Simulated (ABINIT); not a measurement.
Two runs on Ag3SI (Pm-3m).

```xyz
5
Lattice="4.8900 0.0000 0.0000 0.0000 4.8900 0.0000 0.0000 0.0000 4.8900" Properties=species:S:1:pos:R:3 pbc="T T T"
Ag    2.4450    2.4450    0.0000
Ag    0.0000    2.4450    2.4450
Ag    2.4450    0.0000    2.4450
S     2.4450    2.4450    2.4450
I     0.0000    0.0000    0.0000
```

The cell and positions come from the Crystallography Open Database and are kept as given unless a step says otherwise. Spin-orbit coupling is left out unless a run names it.

The first (ABINIT, G0W0 on PBEsol, norm-conserving files, 2×2×2 mesh, 112 bands, screening to 106.1 eV, Godby-Needs plasmon pole) moved the gap on the mesh from 0.67 eV to 1.38 eV.

Question: What gap does the second give (ABINIT, evGW on PBEsol, norm-conserving files, 2×2×2 mesh, 112 bands, screening to 106.1 eV, Godby-Needs plasmon pole, carried to self-consistency)?

1.64 eV, that is +0.26 eV from the first. Updating W too weakens the screening and widens the gap further.

The 2×2×2 mesh is coarse for this cell, which bears on the long-range parts of exchange and screening.

In the updated screening the q = 0 part is built from Kohn-Sham bands under a rigid shift, the other q from the quasiparticle levels.

Measured cost of this study's runs, whether or not they are used above (ABINIT, PBEsol, Ag3SI, 5 atoms, cutoff 37 Ha), all on 4 MPI ranks of Arm Neoverse V2, shared host:

| run | k-mesh | bands | screening cutoff | frequencies | runs | wall time |
| --- | --- | --- | --- | --- | --- | --- |
| SCF | 4×4×4 | – | – | – | 1 | 59 s |
| states at fixed density | 2×2×2 | 122 | – | – | 1 | 38 s |
| screening | 2×2×2 | 112 | 3.9 Ha | plasmon pole | 1 | 29 s |
| G0W0 self-energy | 2×2×2 | 112 | 3.9 Ha | plasmon pole | 1 | 7.9 s |
| screening, one cycle | 2×2×2 | 112 | 3.9 Ha | plasmon pole | 6 | 9.4 to 21 s each |
| evGW self-energy, one cycle | 2×2×2 | 112 | 3.9 Ha | plasmon pole | 3 | 67 to 69 s each |

Each time is that of one step. Some steps read the files of earlier runs, which need not all be listed here.

[Paths, hosts, dates, memory and timing lines, banners, echoed tables and standing remarks are left out of the program output.]

[Logs are printed without paths, hosts, clocks, repeated set-up lines and the standing remarks that a program may print on its own settings, such as how far it seeks lower states.]

[Runs of the session that timed out or met a known fault of the program may be left out.]

[Hosts, paths, dates, database ids (printed as entryN), source tags and the programs' standing remarks are cut or masked in the printed files.]

[G0W0 gaps are taken among the corrected bands and points alone; a level outside them can change the order at an edge.]

[Where the unnamed code stands beside ABINIT at settings called matched, ABINIT's density can come from a denser mesh and the files from another edition; pairs whose starting gaps differed by over 0.03 eV were left out, so agreement reads better than it is.]
